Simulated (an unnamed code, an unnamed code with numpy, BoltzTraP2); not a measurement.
# ZrSeS: band edges, effective masses and transport, part 2 of 3

Wanted: the gap, valleys, effective masses and constant-relaxation-time transport of ZrSeS.

unnamed code; DFT LDA, scalar-relativistic, plane waves, PAW.

So far, gap on the ground-state mesh (eV): step 2 (a first look on a coarse mesh) 0.574; step 3 (relaxation, smearing width 0.02 eV) 0.251; step 5 (tight relaxation) 0.251. The relaxed cell has a = 3.645, c = 5.817 Å (conventional setting).

## (6) Bands over the whole zone

Transport needs the bands over the whole zone. They are solved at fixed density on 18×18×10 points, with empty bands.

Contents of input.yaml:

```yaml
crystal:
  lattice:
    - [3.6454735524, 0.0, 0.0]
    - [-1.8227367762, 3.1570727052, 0.0]
    - [0.0, 0.0, 5.8171555964]
  atoms:
    - { symbol: Zr, position: [0.0, 0.0, 0.013342499] }
    - { symbol: Se, position: [0.6666666667, 0.3333333333, 0.7329348132] }
    - { symbol: S, position: [0.3333333333, 0.6666666667, 0.2537226878] }
kpoints:
  mp_grid: { grid: [12, 12, 6] }
  band_path:
    path:
      - [[0.0, 0.0, 0.0], [0.5, 0.0, 0.0], [0.33333333, 0.33333333, 0.0], [0.0, 0.0, 0.0], [0.0, 0.0, 0.5], [0.5, 0.0, 0.5], [0.33333333, 0.33333333, 0.5], [0.0, 0.0, 0.5]]
      - [[0.5, 0.0, 0.5], [0.5, 0.0, 0.0]]
      - [[0.33333333, 0.33333333, 0.5], [0.33333333, 0.33333333, 0.0]]
    npoints: 8
hamiltonian:
  xc: lda
scf:
  occupations: { method: gaussian, width: 0.01 }
  n_extra_bands: 9
output:
  eigenvalues: true
  boltztrap: { nscf_kmesh: [18, 18, 10] }
checkpoint:
  read: start.run
  write: ck
  compress: false
  write_wavefunctions: false
  write_every: 100000
```

Command:

```bash
$ dft run input.yaml --threads 2 --pin off --max-ram 5120MiB --backend cpu --events-out ev --progress --plain --runs-dir out
```

Numbers of over 12 decimals in the logs are rounded to 6 here.

The log of the run:

```text
[...]
Crystal: 3 atoms, lattice volume = 66.950 Å³
Basis set: ecut = 420 eV, 1291 PW (Γ)
Bands: 26, of which v1, the nominal top of the filled ones, is band 17 counted from 1 (16 counted from 0)
Symmetry: 6 space group operations
[...]
k-points: 100 of 864 (time reversal used)
[...]
SCF iter   2: F=-10334.659539 eV  HF=-10334.659539 eV  |F-HF|=5.09e-11  |Δ(HF+E_count)|=   1.78e-8  Δρ=2.17e-7  dr2=5.98e-11  ethr=1.00e-12  ⟨swp⟩=5.2  Hψ=9664  notcnv=0
SCF 1 converged in 2 iterations: F = -10334.659539 eV  dr2 = 5.98e-11
[...]
NSCF: frozen V_eff on 75 k-points
[...]
SCF converged after 2 iterations
Free energy (F): -10334.659539 eV
[...]
Internal energy: -10334.659539 eV  (E = F + TS)
E sigma→0 (E₀):  -10334.659539 eV
Fermi energy:    9.162715 eV
[...]
--- Band table (eV; the first three rows and the last of 100) ---
  k-point 0: bands = [... 13 lower, 5.9540, 9.0162, 9.0373, 9.0373, 10.1485, 10.1485, 10.6878, 13.4319, ... 5 higher]
  k-point 1: bands = [... 13 lower, 5.9691, 8.3976, 8.9726, 8.9726, 10.1360, 10.1360, 10.9238, 13.5770, ... 5 higher]
  k-point 2: bands = [... 13 lower, 6.0005, 7.2935, 8.8488, 8.8488, 10.1098, 10.1098, 11.1262, 13.8844, ... 5 higher]
  k-point 99: bands = [... 13 lower, 5.5341, 6.3573, 6.8896, 6.8991, 10.9788, 11.2217, 11.3343, 14.2320, ... 5 higher]
```

It took 14 s on 2 threads of INTEL XEON PLATINUM 8581C at 2.10GHz (Emerald Rapids), shared host; peak memory 0.58 GiB.

The electronic bands at the labelled points (eV, zero at the Fermi level of the run; v1 is the highest filled band, c1 the lowest empty one):

| point | v4 | v3 | v2 | v1 | c1 | c2 | c3 | c4 |
| --- | --- | --- | --- | --- | --- | --- | --- | --- |
| Γ | -3.21 | -0.15 | -0.12 | -0.12 | 0.99 | 0.99 | 1.52 | 4.27 |
| halfway | -2.97 | -2.91 | -1.23 | -0.96 | 0.72 | 2.13 | 2.28 | 4.55 |
| M | -3.10 | -2.96 | -2.50 | -1.51 | 0.36 | 2.76 | 3.15 | 5.04 |
| halfway | -3.03 | -2.86 | -2.58 | -2.02 | 1.28 | 2.61 | 2.90 | 4.48 |
| K | -3.83 | -2.87 | -2.43 | -1.92 | 1.76 | 2.45 | 2.89 | 4.30 |
| halfway | -3.24 | -2.91 | -1.97 | -1.01 | 1.12 | 1.98 | 2.72 | 3.85 |
| Γ | -3.21 | -0.15 | -0.12 | -0.12 | 0.99 | 0.99 | 1.52 | 4.27 |
| halfway | -3.18 | -1.31 | -0.25 | -0.25 | 0.96 | 0.96 | 1.89 | 4.57 |
| A | -3.15 | -2.60 | -0.37 | -0.37 | 0.93 | 0.93 | 2.01 | 4.89 |
| halfway | -3.01 | -2.50 | -1.31 | -1.19 | 0.67 | 2.25 | 2.70 | 3.99 |
| L | -3.18 | -2.90 | -1.11 | -1.08 | 0.13 | 2.76 | 3.10 | 4.54 |
| halfway | -3.17 | -2.85 | -2.06 | -1.55 | 0.85 | 2.62 | 2.72 | 4.34 |
| H | -3.63 | -2.81 | -2.27 | -2.26 | 1.82 | 2.06 | 2.17 | 5.07 |
| halfway | -3.00 | -2.33 | -1.93 | -1.28 | 1.36 | 1.59 | 2.98 | 4.13 |
| A | -3.15 | -2.60 | -0.37 | -0.37 | 0.93 | 0.93 | 2.01 | 4.89 |
| jump to L | -3.18 | -2.90 | -1.11 | -1.08 | 0.13 | 2.76 | 3.10 | 4.54 |
| halfway | -3.08 | -2.86 | -1.80 | -1.29 | 0.30 | 2.76 | 3.13 | 4.90 |
| M | -3.10 | -2.96 | -2.50 | -1.51 | 0.36 | 2.76 | 3.15 | 5.04 |
| jump to H | -3.63 | -2.81 | -2.27 | -2.26 | 1.82 | 2.06 | 2.17 | 5.07 |
| halfway | -4.00 | -2.54 | -2.35 | -2.29 | 1.79 | 2.23 | 2.49 | 4.71 |
| K | -3.83 | -2.87 | -2.43 | -1.92 | 1.76 | 2.45 | 2.89 | 4.30 |

The path shows an indirect gap of 0.25 eV (valence top at Γ, conduction bottom at L). The least direct gap is 1.11 eV.

## (7) Effective masses

Central differences along 13 directions give the curvature at each extremum. Two step lengths are used, which the caption names.

input.yaml, the sections that differ from step 6:

```yaml
kpoints:
  mp_grid: { grid: [12, 12, 6] }
output:
  eigenvalues: true
  eigenstates:
    kpoints:
      - [0.0, -0.5, -0.5]
      - [0.004641561, -0.502320781, -0.5]
      - [0.0, -0.49598029, -0.5]
      - [0.0, -0.5, -0.492593367]
      - [0.003282079, -0.498798676, -0.5]
      - [0.003282079, -0.504483404, -0.5]
      - [0.003282079, -0.50164104, -0.49476272]
      - [0.003282079, -0.50164104, -0.50523728]
      [... 151 more points cut here ...]
# crystal, hamiltonian, scf, checkpoint: as in step 6
```

The log of the run:

```text
[...]
Crystal: 3 atoms, lattice volume = 66.950 Å³
Basis set: ecut = 420 eV, 1291 PW (Γ)
Bands: 26, of which v1, the nominal top of the filled ones, is band 17 counted from 1 (16 counted from 0)
Symmetry: 6 space group operations
[...]
k-points: 100 of 864 (time reversal used)
[...]
SCF iter   2: F=-10334.659539 eV  HF=-10334.659539 eV  |F-HF|=5.09e-11  |Δ(HF+E_count)|=   1.78e-8  Δρ=2.17e-7  dr2=5.98e-11  ethr=1.00e-12  ⟨swp⟩=5.2  Hψ=9664  notcnv=0
SCF 1 converged in 2 iterations: F = -10334.659539 eV  dr2 = 5.98e-11
[...]
SCF converged after 2 iterations
Free energy (F): -10334.659539 eV
[...]
Internal energy: -10334.659539 eV  (E = F + TS)
E sigma→0 (E₀):  -10334.659539 eV
Fermi energy:    9.162715 eV
[...]
--- Band table (eV; the first three rows and the last of 100) ---
  k-point 0: bands = [... 13 lower, 5.9540, 9.0162, 9.0373, 9.0373, 10.1485, 10.1485, 10.6878, 13.4319, ... 5 higher]
  k-point 1: bands = [... 13 lower, 5.9691, 8.3976, 8.9726, 8.9726, 10.1360, 10.1360, 10.9238, 13.5770, ... 5 higher]
  k-point 2: bands = [... 13 lower, 6.0005, 7.2935, 8.8488, 8.8488, 10.1098, 10.1098, 11.1262, 13.8844, ... 5 higher]
  k-point 99: bands = [... 13 lower, 5.5341, 6.3573, 6.8896, 6.8991, 10.9788, 11.2217, 11.3343, 14.2320, ... 5 higher]
```

It took 8.5 s on 2 threads; peak memory 0.53 GiB.

Numbers from this step:

- gap: 0.251 eV
- least direct gap at the extrema: 1.111 eV

Principal masses from central differences at 0.008 and 0.03 1/Å; none where several bands meet, where no mass tensor could be fitted or where the gap at the point is too small for a parabola. Band extrema:

| band | point | k1 | k2 | k3 | valleys in the zone | degeneracy | E - E_VBM (eV) | direct gap there (eV) | m1 (m_e) | m2 (m_e) | m3 (m_e) | DOS mass of one valley (m_e) | conductivity mass (m_e) | non-parabolicity (1/eV) |
| --- | --- | --- | --- | --- | --- | --- | --- | --- | --- | --- | --- | --- | --- | --- |
| conduction | L | 0 | -0.5 | -0.5 | 3 | 1 | 0.251 | 1.21 | 0.233 | 0.515 | 2.71 | 0.687 | 0.454 | - |
| conduction | A | 0 | 0 | -0.5 | 1 | 2 | 1.059 | 1.307 | - | - | - | - | - | - |
| valence | Γ | 0 | 0 | 0 | 1 | 2 | 0 | 1.111 | - | - | - | - | - | - |

Cartesian directions of the cell. Directional masses, by row:

| band | point | branch from the edge | offset from the edge (eV) | m along 100 (m_e) | m along 010 (m_e) | m along 001 (m_e) | m along 110 (m_e) | m along 101 (m_e) | m along 011 (m_e) | m along 111 (m_e) |
| --- | --- | --- | --- | --- | --- | --- | --- | --- | --- | --- |
| conduction | L | 1 | 0 | 0.233 | 0.997 | 0.774 | 0.377 | 0.357 | 2.58 | 0.592 |
| conduction | A | 1 | 0 | 0.481 | 0.482 | 8.41 | 0.481 | 0.951 | 1.12 | 0.661 |
| conduction | A | 2 | 0 | 0.278 | 0.278 | 8.41 | 0.278 | 0.525 | 0.488 | 0.428 |
| valence | Γ | 1 | 0 | 0.273 | 0.274 | 1.7 | 0.274 | 0.524 | 0.661 | 0.346 |
| valence | Γ | 2 | 0 | 0.166 | 0.167 | 1.7 | 0.167 | 0.276 | 0.252 | 0.248 |
| valence | Γ | 3 | 0.0211 | 0.489 | 0.49 | 0.155 | 0.49 | 0.238 | 0.238 | 0.29 |

Band alignment, in eV, zero at the valence-band maximum:

|  | energy (eV) |
| --- | --- |
| conduction L | 0.25 |
| conduction A | 1.06 |
| conduction A | 1.06 |
| valence Γ | 0.00 |
| valence Γ | 0.00 |
| valence Γ | -0.02 |

The refined gap is 0.251 eV, within a few meV of the value on the ground-state mesh.

## (8) Transport from the interpolated bands

Boltzmann transport with one relaxation time: doping only moves the chemical potential, and τ drops out of the Seebeck and Hall coefficients.

This step: DFT LDA, scalar-relativistic, plane waves, PAW (unnamed code with numpy post-processing).

This step gave:

```yaml
hole_density_of_states_mass_at_300_k: 1.34 m_e, all valleys
electron_density_of_states_mass_at_300_k: 1.53 m_e, all valleys; rough where light
gap_used: 0.251 eV
```

Rigid bands, constant relaxation time; rows that the mesh does not resolve are left out; y agrees with x. Transport, by row, the first 40 of 48 rows:

| T (K) | doping (cm^-3, + holes) | mu - E_VBM (eV) | S x (uV/K) | S z (uV/K) | sigma/tau x (1/(Ω m s)) | sigma/tau z (1/(Ω m s)) | kappa_e/tau x (W/(m K s)) | kappa_e/tau z (W/(m K s)) | S² sigma/tau x (W/(m K² s)) | S² sigma/tau z (W/(m K² s)) | R_H, B along z (cm³/C) | Lorenz number (1e-8 V²/K²) | conductivity mass (m_e) | minority/majority carriers | mean S with tau ~ 1/DOS (uV/K) |
| --- | --- | --- | --- | --- | --- | --- | --- | --- | --- | --- | --- | --- | --- | --- | --- |
| 300 | -1.00e21 | 0.4446 | -69.5 | -29.9 | 5.88e19 | 1.37e19 | 4.33e14 | 8.77e13 | 2.84e11 | 1.22e10 | -0.00301 | 2.42 | 0.644 | 1.30e-9 | -18.7 |
| 300 | -3.00e20 | 0.3446 | -107.7 | -83.6 | 1.89e19 | 6.51e18 | 1.31e14 | 3.76e13 | 2.19e11 | 4.55e10 | -0.0113 | 2.26 | 0.573 | 2.10e-7 | -55.9 |
| 300 | -1.00e20 | 0.2874 | -171.7 | -153.8 | 6.60e18 | 2.55e18 | 4.20e13 | 1.35e13 | 1.95e11 | 6.04e10 | -0.0355 | 2.06 | 0.536 | 5.80e-6 | -116.8 |
| 300 | -3.00e19 | 0.2445 | -262.1 | -246.3 | 2.03e18 | 8.16e17 | 1.23e13 | 4.18e12 | 1.39e11 | 4.95e10 | -0.12 | 1.97 | 0.52 | 1.00e-4 | -204.6 |
| 300 | -1.00e19 | 0.2125 | -351.8 | -334.7 | 6.83e17 | 2.78e17 | 4.28e12 | 1.70e12 | 8.45e10 | 3.11e10 | -0.36 | 2.08 | 0.515 | 0.001 | -292.6 |
| 300 | -3.00e18 | 0.1804 | -443.4 | -404.9 | 2.09e17 | 8.71e16 | 2.07e12 | 1.53e12 | 4.12e10 | 1.43e10 | -1.15 | 3.74 | 0.508 | 0.012 | -377.7 |
| 300 | -1.00e18 | 0.1538 | -463.4 | -302.4 | 8.02e16 | 3.74e16 | 2.70e12 | 2.79e12 | 1.72e10 | 3.42e9 | -2.49 | 13.8 | - | 0.092 | -361.6 |
| 300 | -1.00e17 | 0.1267 | -193 | 184.7 | 4.05e16 | 2.98e16 | 4.67e12 | 3.43e12 | 1.51e9 | 1.02e9 | 0.575 | 38.4 | - | 0.74 | -11.1 |
| 300 | 1.00e17 | 0.119 | -36 | 315.6 | 3.85e16 | 3.36e16 | 4.89e12 | 3.08e12 | 49800000 | 3.35e9 | 3.54 | 38.8 | - | 0.74 | 133.2 |
| 300 | 1.00e18 | 0.0919 | 379 | 480.4 | 6.03e16 | 7.54e16 | 3.33e12 | 1.66e12 | 8.66e9 | 1.74e10 | 7.45 | 14.2 | - | 0.092 | 397.5 |
| 300 | 3.00e18 | 0.0652 | 416.7 | 433.9 | 1.50e17 | 2.02e17 | 2.09e12 | 1.47e12 | 2.60e10 | 3.80e10 | 3.52 | 3.76 | 0.512 | 0.012 | 379.3 |
| 300 | 1.00e19 | 0.0326 | 334.6 | 336.9 | 4.87e17 | 6.68e17 | 3.34e12 | 3.45e12 | 5.46e10 | 7.59e10 | 1.11 | 2.05 | 0.515 | 0.001 | 288.1 |
| 300 | 3.00e19 | -7.00e-4 | 246.3 | 243.5 | 1.47e18 | 2.04e18 | 9.31e12 | 1.03e13 | 8.89e10 | 1.21e11 | 0.371 | 1.94 | 0.51 | 9.40e-5 | 199.2 |
| 300 | 1.00e20 | -0.0479 | 158.3 | 144.2 | 4.95e18 | 6.95e18 | 3.26e13 | 3.66e13 | 1.24e11 | 1.45e11 | 0.11 | 2.01 | 0.502 | 4.50e-6 | 111.6 |
| 300 | 3.00e20 | -0.116 | 96.1 | 70 | 1.54e19 | 1.86e19 | 1.06e14 | 1.14e14 | 1.42e11 | 9.12e10 | 0.0324 | 2.2 | 0.513 | 1.10e-7 | 52.8 |
| 300 | 1.00e21 | -0.2488 | 51 | 33.1 | 5.47e19 | 4.25e19 | 3.83e14 | 3.03e14 | 1.42e11 | 4.66e10 | 0.00835 | 2.35 | 0.557 | 1.90e-10 | 25.4 |
| 600 | -1.00e21 | 0.4251 | -124.8 | -66.1 | 5.80e19 | 1.18e19 | 7.58e14 | 1.25e14 | 9.03e11 | 5.16e10 | -0.00291 | 2.14 | 0.661 | 3.00e-5 | -59.6 |
| 600 | -3.00e20 | 0.3138 | -193.5 | -140.9 | 1.82e19 | 5.16e18 | 2.50e14 | 5.31e13 | 6.83e11 | 1.02e11 | -0.0106 | 2.21 | 0.61 | 8.60e-4 | -115.4 |
| 600 | -1.00e20 | 0.2396 | -265.5 | -200.4 | 6.34e18 | 2.03e18 | 1.10e14 | 4.36e13 | 4.47e11 | 8.16e10 | -0.0315 | 2.98 | 0.581 | 0.011 | -180.2 |
| 600 | -3.00e19 | 0.1761 | -290.6 | -116.3 | 2.30e18 | 9.12e17 | 1.10e14 | 7.53e13 | 1.94e11 | 1.23e10 | -0.0662 | 8.95 | - | 0.11 | -170.9 |
| 600 | -1.00e19 | 0.14 | -194.1 | 77.7 | 1.46e18 | 8.06e17 | 1.48e14 | 8.54e13 | 5.51e10 | 4.86e9 | -0.0194 | 17.1 | - | 0.42 | -43 |
| 600 | -3.00e18 | 0.1241 | -106.6 | 163.4 | 1.31e18 | 8.72e17 | 1.61e14 | 8.03e13 | 1.49e10 | 2.33e10 | 0.0488 | 19.2 | - | 0.77 | 38.5 |
| 600 | -1.00e18 | 0.1194 | -76.6 | 184.9 | 1.29e18 | 9.06e17 | 1.63e14 | 7.80e13 | 7.56e9 | 3.10e10 | 0.0734 | 19.4 | - | 0.91 | 62.4 |
| 600 | -1.00e17 | 0.1173 | -62.7 | 193.9 | 1.28e18 | 9.23e17 | 1.64e14 | 7.68e13 | 5.03e9 | 3.47e10 | 0.0849 | 19.4 | - | 0.99 | 73 |
| 600 | 1.00e17 | 0.1168 | -59.6 | 195.8 | 1.28e18 | 9.27e17 | 1.64e14 | 7.66e13 | 4.54e9 | 3.56e10 | 0.0875 | 19.4 | - | 0.99 | 75.3 |
| 600 | 1.00e18 | 0.1147 | -45.4 | 204.3 | 1.28e18 | 9.46e17 | 1.65e14 | 7.54e13 | 2.63e9 | 3.95e10 | 0.099 | 19.3 | - | 0.91 | 85.5 |
| 600 | 3.00e18 | 0.11 | -13.9 | 221.2 | 1.27e18 | 9.94e17 | 1.65e14 | 7.26e13 | 2.46e8 | 4.86e10 | 0.124 | 18.9 | - | 0.77 | 107.2 |
| 600 | 1.00e19 | 0.094 | 88.3 | 261 | 1.33e18 | 1.21e18 | 1.58e14 | 6.29e13 | 1.04e10 | 8.26e10 | 0.197 | 16.2 | - | 0.42 | 167.3 |
| 600 | 3.00e19 | 0.057 | 231.9 | 276.4 | 1.94e18 | 2.13e18 | 1.19e14 | 4.81e13 | 1.04e11 | 1.63e11 | 0.22 | 7.92 | - | 0.11 | 220.8 |
| 600 | 1.00e20 | -0.0103 | 235.4 | 209.9 | 5.24e18 | 6.06e18 | 9.61e13 | 6.69e13 | 2.91e11 | 2.67e11 | 0.0942 | 2.61 | 0.516 | 0.0097 | 176.7 |
| 600 | 3.00e20 | -0.0948 | 165 | 129.3 | 1.57e19 | 1.64e19 | 2.06e14 | 1.79e14 | 4.29e11 | 2.73e11 | 0.0306 | 2.06 | 0.53 | 6.40e-4 | 105.4 |
| 600 | 1.00e21 | -0.2388 | 91.8 | 65.9 | 5.41e19 | 4.12e19 | 6.86e14 | 5.36e14 | 4.55e11 | 1.79e11 | 0.00849 | 2.13 | 0.566 | 1.20e-5 | 51.1 |
| 900 | -1.00e21 | 0.3968 | -163 | -95 | 5.65e19 | 1.01e19 | 1.02e15 | 1.72e14 | 1.50e12 | 9.08e10 | -0.00283 | 1.99 | 0.688 | 0.0013 | -95.3 |
| 900 | -3.00e20 | 0.2672 | -233.6 | -129.9 | 1.82e19 | 4.43e18 | 5.11e14 | 1.90e14 | 9.96e11 | 7.48e10 | -0.009 | 3.29 | 0.634 | 0.022 | -138.1 |
| 900 | -1.00e20 | 0.1825 | -226.6 | -11.5 | 8.11e18 | 2.80e18 | 6.10e14 | 2.91e14 | 4.17e11 | 3.68e8 | -0.0121 | 8.83 | - | 0.17 | -90.3 |
| 900 | -3.00e19 | 0.1333 | -126.3 | 123.9 | 5.84e18 | 2.93e18 | 7.62e14 | 2.92e14 | 9.33e10 | 4.50e10 | 0.00551 | 13.8 | - | 0.55 | 16.5 |
| 900 | -1.00e19 | 0.117 | -73.5 | 160.2 | 5.55e18 | 3.17e18 | 7.91e14 | 2.77e14 | 3.00e10 | 8.13e10 | 0.0168 | 14.5 | - | 0.82 | 56.2 |
| 900 | -3.00e18 | 0.1112 | -53.2 | 171 | 5.50e18 | 3.28e18 | 7.96e14 | 2.70e14 | 1.55e10 | 9.60e10 | 0.0212 | 14.5 | - | 0.94 | 69.6 |
| 900 | -1.00e18 | 0.1095 | -47.3 | 173.9 | 5.49e18 | 3.32e18 | 7.97e14 | 2.69e14 | 1.23e10 | 1.00e11 | 0.0225 | 14.5 | - | 0.98 | 73.3 |
| 900 | -1.00e17 | 0.1088 | -44.6 | 175.2 | 5.48e18 | 3.34e18 | 7.98e14 | 2.68e14 | 1.09e10 | 1.02e11 | 0.023 | 14.5 | - | 1 | 75 |

Mean of the diagonal. Seebeck coefficient against p-type doping:

| p-type doping (cm^-3) | 300 K (μV/K) | 600 K (μV/K) | 900 K (μV/K) |
| --- | --- | --- | --- |
| 1.0e17 | 81.2 | 25.6 | 29.1 |
| 1.0e18 | 413 | 37.8 | 31.3 |
| 3.0e18 | 422 | 64.5 | 36.2 |
| 1.0e19 | 335 | 146 | 53 |
| 3.0e19 | 245 | 247 | 97.4 |
| 1.0e20 | 154 | 227 | 185 |
| 3.0e20 | 87.4 | 153 | 185 |
| 1.0e21 | 45 | 83.2 | 115 |

Density of states against energy, zero at the valence-band maximum; read off at these points:

| energy (eV) | density of states (states/eV/cell) |
| --- | --- |
| -1.50 | 2.62 |
| -1.40 | 2.86 |
| -1.30 | 3.07 |
| -1.28 | 3.32 |
| -1.20 | 3.08 |
| -1.10 | 2.69 |
| -1.00 | 2.29 |
| -0.90 | 1.37 |
| -0.80 | 1.22 |
| -0.70 | 1.08 |
| -0.60 | 0.901 |
| -0.50 | 0.711 |
| -0.40 | 0.573 |
| -0.30 | 0.529 |
| -0.20 | 0.381 |
| -0.10 | 0.247 |
| 0.00 | 0.03 |
| 0.10 | 0 |
| 0.20 | 0 |
| 0.30 | 0.195 |
| 0.40 | 0.443 |
| 0.50 | 1.02 |
| 0.60 | 1.11 |
| 0.70 | 1.25 |
| 0.80 | 1.34 |
| 0.90 | 1.55 |
| 1.00 | 1.61 |
| 1.10 | 2.21 |
| 1.20 | 2.71 |
| 1.28 | 2.81 |
| 1.30 | 2.74 |
| 1.40 | 1.89 |
| 1.50 | 1.28 |
| 1.60 | 1.30 |
| 1.62 | 1.41 |
| 1.70 | 1.29 |

The hot, lightly doped rows show conduction by both carriers. Its onset is set by the gap, which a semilocal level does not get right.

Settings: bands on 18×18×10 points, 1857 star functions (5 a point), sums on 99×99×50; no shift of the gap.

The thermal density-of-states mass of electrons, 1.5 mₑ, agrees with 1.4 mₑ from the curvature and the valley count.

[end of part 2 of 3]

[Launcher and loader lines and one remark on files are left out of these logs.]

[Logs are printed without paths, hosts, clocks, repeated set-up lines and the standing remarks that a program may print on its own settings, such as how far it seeks lower states.]

[Hosts, paths, dates, database ids (printed as entryN), source tags and the programs' standing remarks are cut or masked in the printed files.]
